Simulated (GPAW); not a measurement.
Two runs for the Se K edge of atom 1 in Cu2Se (Fm-3m). Run A: GPAW, LDA, excited-electron core hole (neutral cell), 12-atom cell with 5.8 Å between holes, 5×5×5 k points, dipole transitions, Gaussian full width 2.33 eV up to 4 eV, rising linearly to 3.5 eV at 25 eV. Run B differs in one choice.

Energy from the lowest empty level; intensity scaled to a mean of 1 over the first 20 eV:

```csv
E (eV),A,B
-2.0,0.02,0.02
-1.5,0.06,0.06
-1.0,0.13,0.14
-0.5,0.27,0.26
0.0,0.44,0.43
0.5,0.63,0.66
1.0,0.81,0.97
1.5,1.00,1.36
2.0,1.22,1.77
2.5,1.46,2.06
3.0,1.70,2.14
3.5,1.87,2.00
4.0,1.95,1.76
4.5,1.93,1.54
5.0,1.83,1.37
5.5,1.68,1.24
6.0,1.48,1.13
6.5,1.27,0.99
7.0,1.07,0.85
7.5,0.91,0.73
8.0,0.79,0.63
8.5,0.69,0.57
9.0,0.62,0.54
9.5,0.57,0.57
10.0,0.57,0.64
10.5,0.63,0.76
11.0,0.72,0.89
11.5,0.82,0.99
12.0,0.91,1.04
12.5,0.96,1.04
13.0,0.98,1.02
13.5,0.97,0.98
14.0,0.94,0.94
14.5,0.89,0.88
15.0,0.83,0.82
15.5,0.77,0.75
16.0,0.73,0.70
16.5,0.71,0.68
17.0,0.71,0.67
17.5,0.71,0.69
18.0,0.72,0.70
18.5,0.72,0.72
19.0,0.73,0.72
19.5,0.73,0.72
20.0,0.75,0.72
20.5,0.76,0.72
21.0,0.78,0.74
21.5,0.79,0.76
22.0,0.80,0.79
22.5,0.81,0.82
23.0,0.83,0.84
23.5,0.84,0.84
24.0,0.84,0.81
24.5,0.82,0.76
25.0,0.80,0.70
25.5,0.76,0.65
26.0,0.72,0.63
26.5,0.69,0.64
27.0,0.68,0.68
27.5,0.69,0.73
28.0,0.72,0.78
28.5,0.76,0.82
29.0,0.81,0.83
29.5,0.86,0.83
30.0,0.89,0.82
30.5,0.91,0.81
31.0,0.92,0.82
```

Q: What was changed?
a) the size of the supercell
b) the plane-wave cutoff
c) the broadening
d) the volume of the cell

(a): run B changes the supercell atoms from 12 to 3, and the k mesh follows the cell. Against the first run the r.m.s. difference is 19 %. A shift of -0.8 eV leaves 11 %. The highest intensity below 24 eV goes from 4.2 eV (1.95) to 3.0 eV (2.14). Other settings could leave a like mark; this is the one that was changed.

What the underlying runs cost (GPAW, LDA, Cu2Se, cutoff 430 eV), all on 4 MPI ranks of Intel Xeon 6975P-C (Granite Rapids), shared host:

| run | atoms | k-mesh | spectrum's k-mesh | empty bands | core hole | wall time |
| --- | --- | --- | --- | --- | --- | --- |
| SCF | 3 | 7×7×7 | – | – | – | 4.6 s |
| core-level spectrum | 12 | 4×4×4 | 5×5×5 | 119 | XCH | 35 s |
| core-level spectrum (altered settings) | 3 | 7×7×7 | 8×8×8 | 32 | XCH | 16 s |

[Banner, clock and machine lines of the logs are left out without a mark of their own.]

[Logs are printed without paths, hosts, clocks, repeated set-up lines and the standing remarks that a program may print on its own settings, such as how far it seeks lower states.]

[Hosts, paths, dates, database ids (printed as entryN), source tags and the programs' standing remarks are cut or masked in the printed files.]

[Lists of maxima count a maximum above −3 eV only where it reaches 4 % of the highest in the window and stands out from its surroundings by 2 % of it (1.5 % where it reaches 55 %); shoulders and weaker maxima are passed over, and of the rest the first, up to two pre-edge ones and the few strongest are named.]
